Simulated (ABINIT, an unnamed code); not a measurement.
# A GW chain in ABINIT: BP (P6_3mc), part 3 of 3

How does a plane-wave GW calculation on BP (P6_3mc) run from the first input to the gap?

ABINIT 10.8.3.22 (patched build); LDA and many-body steps on it, plane waves. Known limits of the many-body steps: not at the basis limit; coarse k mesh.

So far. Step 3 (Bands along the symmetry lines): The gap is 0.925 eV, as in the run before at this level. Step 4 (Empty states on the mesh, 3×3×2 mesh, 43 bands): On this mesh the gap is 0.925 eV.

## 5. Screening, 3×3×2 mesh, 39 bands, screening to 98 eV

The RPA dielectric matrix is built and inverted for each q.

This step: RPA screening on LDA, plane waves, norm-conserving pseudopotentials.

Input file run.abi:

```
acell 3*1.0 Angstrom
rprim 
  3.188315636131 0.000000000018 0.000000000000
  -1.594157818081 2.761162336164 0.000000000000
  0.000000000000 0.000000000000 5.290073530000
ntypat 2
znucl 5 15
natom 4
typat 1 1 2 2
xred 
  0.666666666667 0.333333333333 0.500407340000
  0.333333333333 0.666666666667 0.000407340000
  0.666666666667 0.333333333333 0.874592660000
  0.333333333333 0.666666666667 0.374592660000
pp_dirpath "pseudos"
pseudos "B.upf, P.upf"
ecut 34
ngkpt 3 3 2
nshiftk 1
shiftk 0 0 0
kptopt 1
chksymbreak 0
istwfk *1
occopt 1
irdwfk 1
optdriver 3
nband 39
ecuteps 3.6
inclvkb 2
awtr 1
symchi 1
indata_prefix "in"
outdata_prefix "out"
tmpdata_prefix "tmp"
```

Started as:

```bash
abinit run.abi > log
```

Numbers of over 12 decimals in the logs are rounded to 6 here.

Output:

```text
.Version 10.8.3.22 of ABINIT. v10.8.2 released Aug 2026.

 Symmetries : space group P6_3 m c (#186); Bravais hP (primitive hexag.)
[... echo of the input left out ...]
== DATASET  1 ==================================================================
-   mpi_nproc: 1, omp_nthreads: -1 (-1 if OMP is not activated)

--- !DatasetInfo
iteration_state: {dtset: 1, }
dimensions: {natom: 4, nkpt: 6, mband: 39, nsppol: 1, nspinor: 1, nspden: 1, mpw: 2994, }
cutoff_energies: {ecut:  34.0, pawecutdg:  -1.0, }
electrons: {nelect:   1.60000000E+01, charge:   0.00000000E+00, occopt:   1.00000000E+00, tsmear:   1.00000000E-02, }

 SCREENING: Calculation of the susceptibility and dielectric matrices

 Based on a program developped by R.W. Godby, V. Olevano, G. Onida, and L. Reining.
 Incorporated in ABINIT by V. Olevano, G.-M. Rignanese, and M. Torrent.
.Using double precision arithmetic ; gwpc =  8

[... cell and pseudopotentials left out ...]
--------------------------------------------------------------------------------

 ==== K-mesh for the wavefunctions ====
 Number of points in the irreducible wedge :     6
[... list of points left out ...]
 Together with 12 symmetry operations and time-reversal symmetry
 yields    18 points in the full Brillouin Zone.

 ==== Q-mesh for the screening function ====
 Number of points in the irreducible wedge :     6
[... list of points left out ...]
 Together with 12 symmetry operations and time-reversal symmetry
 yields    18 points in the full Brillouin Zone.

 setmesh: FFT mesh size selected  =    18x   18x   36
          total number of points  =        11664

 vcoul_init : cutoff-mode = AUXILIARY_FUNCTION
 q-points for optical limit:   1
     1)      0.000010    0.000020    0.000030

- screening: taking advantage of time-reversal symmetry
- Maximum band index for partially occupied states nbvw = 8
- Remaining bands to be divided among processors   nbcw = 31
- Number of bands treated by each node ~31

 Number of electrons calculated from density =   16.0000; Expected =   16.0000
 average of density, n =  0.050911
 r_s =    1.6738
 omega_plasma =   21.7651 [eV]

 calculating chi0 at frequencies [eV] :
  1    0.000000E+00    0.000000E+00
  2    0.000000E+00    2.176506E+01

--------------------------------------------------------------------------------
  q-point number  1        q = ( 0.000000, 0.000000, 0.000000) [r.l.u.]
--------------------------------------------------------------------------------
[... chi0 elements left out ...]
 For q-point:  0.000010 0.000020 0.000030
  dielectric constant =  12.9635
  dielectric constant without local fields =  14.2782

  Average fulfillment of the sum rule on Im[epsilon] for q-point    1 :     57.09  [%]
[... wings left out ...]
  q-point number  2        q = ( 0.333333, 0.000000, 0.000000) [r.l.u.]
--------------------------------------------------------------------------------
[... chi0 elements left out ...]
  Average fulfillment of the sum rule on Im[epsilon] for q-point    2 :     67.79  [%]

 [... 4 further q-points ...]
```

Hardware: 1 MPI rank of Arm Neoverse N1, shared host.

Numbers from this step:

- ε∞ with local fields, on this mesh, along the program's q direction: 12.96
- the same without local fields: 14.28
- plasma frequency: 21.77 eV
- plane waves in the screening matrix: 99

Local fields lower ε∞ by 9 %. On a Γ-centred mesh this coarse the value itself is usually too large, while a short band sum pulls it down.

## 6. Self-energy, 3×3×2 mesh, 39 bands, screening to 98 eV

The self-energy is evaluated for the states that the input lists, and the levels follow from it, in one-shot runs by the linearised quasiparticle equation.

This step: G0W0 on LDA, plane waves, norm-conserving pseudopotentials.

run.abi, as its differences from that of step 5:

```diff
@@ -25,8 +25,17 @@
 irdwfk 1
-optdriver 3
+optdriver 4
 nband 39
+gwcalctyp 0
+ecutsigx 34
+symsigma 1
+nkptgw 2
+kptgw 
+  0.0000000000 0.0000000000 0.0000000000
+  0.3333333333 0.3333333333 0.0000000000
+bdgw 
+  7 10
+  6 11
 ecuteps 3.6
-inclvkb 2
-awtr 1
-symchi 1
+irdscr 1
+ppmodel 1
 indata_prefix "in"
```

Started as:

```bash
abinit run.abi > log
```

Output:

```text
.Version 10.8.3.22 of ABINIT. v10.8.2 released Aug 2026.

 Symmetries : space group P6_3 m c (#186); Bravais hP (primitive hexag.)
[... echo of the input left out ...]
== DATASET  1 ==================================================================
-   mpi_nproc: 1, omp_nthreads: -1 (-1 if OMP is not activated)

--- !DatasetInfo
iteration_state: {dtset: 1, }
dimensions: {natom: 4, nkpt: 6, mband: 39, nsppol: 1, nspinor: 1, nspden: 1, mpw: 2994, }
cutoff_energies: {ecut:  34.0, pawecutdg:  -1.0, }
electrons: {nelect:   1.60000000E+01, charge:   0.00000000E+00, occopt:   1.00000000E+00, tsmear:   1.00000000E-02, }

 SIGMA: Calculation of the GW corrections

 Based on a program developped by R.W. Godby, V. Olevano, G. Onida, and L. Reining.
 Incorporated in ABINIT by V. Olevano, G.-M. Rignanese, and M. Torrent.
.Using double precision arithmetic ; gwpc =  8

[... cell and pseudopotentials left out ...]
--------------------------------------------------------------------------------

 ==== K-mesh for the wavefunctions ====
 Number of points in the irreducible wedge :     6
[... list of points left out ...]
 Together with 12 symmetry operations and time-reversal symmetry
 yields    18 points in the full Brillouin Zone.

 ==== Q-mesh for screening function ====
 Number of points in the irreducible wedge :     6
[... list of points left out ...]
 Together with 12 symmetry operations and time-reversal symmetry
 yields    18 points in the full Brillouin Zone.

 vcoul_init : cutoff-mode = AUXILIARY_FUNCTION
 q-points for optical limit:   1
     1)      0.000010    0.000020    0.000030
 setmesh: FFT mesh size selected  =    27x   27x   54
          total number of points  =        39366

 Number of electrons calculated from density =   16.0000; Expected =   16.0000
 average of density, n =  0.050911
 r_s =    1.6738
 omega_plasma =   21.7651 [eV]

 === KS Band Gaps ===
  >>>> For spin  1
   Minimum direct gap =   2.7295 [eV], located at k-point      :   0.0000  0.0000  0.0000
   Fundamental gap    =   0.9250 [eV], Top of valence bands at :   0.0000  0.0000  0.0000
                                       Bottom of conduction at :   0.3333  0.3333  0.0000
 SIGMA fundamental parameters:
 PLASMON POLE MODEL  1
 number of plane-waves for SigmaX                 2973
 number of plane-waves for SigmaC and W             99
 number of plane-waves for wavefunctions          2973
 number of bands                                    39
 number of independent spin polarizations            1
 number of spinorial components                      1
 number of k-points in IBZ                           6
 number of q-points in IBZ                           6
 number of symmetry operations                      12
 number of k-points in BZ                           18
 number of q-points in BZ                           18
 number of frequencies for dSigma/dE                 9
 frequency step for dSigma/dE [eV]                0.25
 number of omega for Sigma on real axis              0
 max omega for Sigma on real axis  [eV]           0.00
 zcut for avoiding poles [eV]                     0.10

 EPSILON^-1 parameters (SCR file):
 dimension of the eps^-1 matrix on file             99
 dimension of the eps^-1 matrix used                99
 number of plane-waves for wavefunctions          2973
 number of bands                                    39
 number of q-points in IBZ                           6
 number of frequencies                               2
 number of real frequencies                          1
 number of imag frequencies                          1

 matrix elements of self-energy operator (all in [eV])

 Perturbative Calculation

--- !SelfEnergy_ee
iteration_state: {dtset: 1, }
kpoint     : [   0.000,    0.000,    0.000, ]
spin       : 1
KS_gap     :    2.730
QP_gap     :    3.536
Delta_QP_KS:    0.807
data: !SigmaeeData |
     Band     E0 <VxcDFT>   SigX SigC(E0)      Z dSigC/dE  Sig(E)    E-E0       E
        7   7.603 -13.385 -15.355   2.228   0.800  -0.250 -13.178   0.206   7.809
        8   7.603 -13.385 -15.355   2.228   0.800  -0.250 -13.178   0.206   7.809
        9  10.332 -11.841  -6.800  -3.780   0.804  -0.244 -10.827   1.013  11.346
       10  10.332 -11.841  -6.800  -3.780   0.804  -0.244 -10.827   1.013  11.346

--- !SelfEnergy_ee
iteration_state: {dtset: 1, }
kpoint     : [   0.333,    0.333,    0.000, ]
spin       : 1
KS_gap     :    5.738
QP_gap     :    6.651
Delta_QP_KS:    0.913
data: !SigmaeeData |
     Band     E0 <VxcDFT>   SigX SigC(E0)      Z dSigC/dE  Sig(E)    E-E0       E
        6   2.580 -12.132 -15.354   3.186   0.780  -0.283 -12.161  -0.028   2.552
        7   2.580 -12.132 -15.354   3.186   0.780  -0.283 -12.161  -0.028   2.552
        8   2.790 -12.129 -15.324   3.129   0.783  -0.278 -12.181  -0.052   2.738
        9   8.528 -10.277  -5.701  -3.526   0.820  -0.220  -9.416   0.861   9.389
       10  14.875 -12.471  -5.829  -4.997   0.780  -0.282 -11.188   1.283  16.158
       11  14.875 -12.471  -5.829  -4.997   0.780  -0.282 -11.188   1.283  16.158

== END DATASET(S) ==============================================================
================================================================================

 -outvars: echo values of variables after computation  --------
           etotal      0.0000000000E+00
            nband          39
             nkpt           6
          spgroup         186
 [... the other variables as echoed above ...]

 Calculation completed.
```

This step gave:

```
G0W0 gap on the points computed              : 1.580 eV
starting gap on the mesh                     : 0.9249 eV
k of the valence top                         : 0, 0, 0
k of the conduction bottom                   : 0.3333, 0.3333, 0
Z at the valence top                         : 0.8
Z at the conduction bottom                   : 0.82
least direct G0W0 gap on the computed points : 3.537 eV
```

The gap on the mesh goes from 0.92 eV to 1.58 eV, a correction of +0.66 eV.

Limits: finite bands, cutoff and mesh; coarse k mesh. v1 is the top filled band, c1 the lowest empty one. Levels before and after the correction, in eV, zero at the valence-band top of each column:

```csv
,conduction bottom,valence top
Kohn-Sham,0.92,0.00
G0W0,1.58,0.00
```

|  | level | energy (eV) |
| --- | --- | --- |
| Kohn-Sham | Γ v2-v1 | 0.000 |
| Kohn-Sham | Γ c1-c2 | 2.730 |
| Kohn-Sham | (0.333 0.333 0) v3-v2 | -5.023 |
| Kohn-Sham | (0.333 0.333 0) v1 | -4.813 |
| Kohn-Sham | (0.333 0.333 0) c1 | 0.925 |
| Kohn-Sham | (0.333 0.333 0) c2-c3 | 7.272 |
| G0W0 | Γ v2-v1 | 0.000 |
| G0W0 | Γ c1-c2 | 3.537 |
| G0W0 | (0.333 0.333 0) v3-v2 | -5.257 |
| G0W0 | (0.333 0.333 0) v1 | -5.071 |
| G0W0 | (0.333 0.333 0) c1 | 1.580 |
| G0W0 | (0.333 0.333 0) c2-c3 | 8.349 |

## 8. Outcome

| Quantity | Value |
| --- | --- |
| LDA gap | 0.92 eV, indirect |
| G0W0 gap on the mesh | 1.58 eV |
| GW settings | 3×3×2 mesh, 39 bands, screening to 98 eV, Godby-Needs plasmon pole |
| known limits | not at the basis limit; coarse k mesh |

G0W0 moves the gap on the mesh from 0.92 eV to 1.58 eV (+0.66 eV), with Z of 0.80 and 0.82 at the edges. Local fields lower the RPA ε∞ on this mesh from 14.28 to 12.96; a Γ-centred mesh this coarse tends to raise both, most where the direct gap is narrow, while a short band sum lowers them. Only 2 of the mesh's irreducible points were corrected, so a valley elsewhere could overtake. The dearest step here is «bands along the symmetry lines». Bands and cutoff are finite, so the gap is not at the basis limit. The miss can reach some tenths of an eV and take either sign; the mesh is an error of its own. In the G0W0 run levels were corrected at 2 k points alone, so a gap called «on the mesh» is the least over those, and an edge elsewhere would be missed. The 3×3×2 mesh is coarse for this cell, which bears on the long-range parts of exchange and screening.

[Paths, hosts, dates, memory and timing lines, banners, echoed tables and standing remarks are left out of the program output.]

[Logs are printed without paths, hosts, clocks, repeated set-up lines and the standing remarks that a program may print on its own settings, such as how far it seeks lower states.]

[Runs of the session that timed out or met a known fault of the program may be left out.]

[Hosts, paths, dates, database ids (printed as entryN), source tags and the programs' standing remarks are cut or masked in the printed files.]

[G0W0 gaps are taken among the corrected bands and points alone; a level outside them can change the order at an edge.]

[Where the unnamed code stands beside ABINIT at settings called matched, ABINIT's density can come from a denser mesh and the files from another edition; pairs whose starting gaps differed by over 0.03 eV were left out, so agreement reads better than it is.]
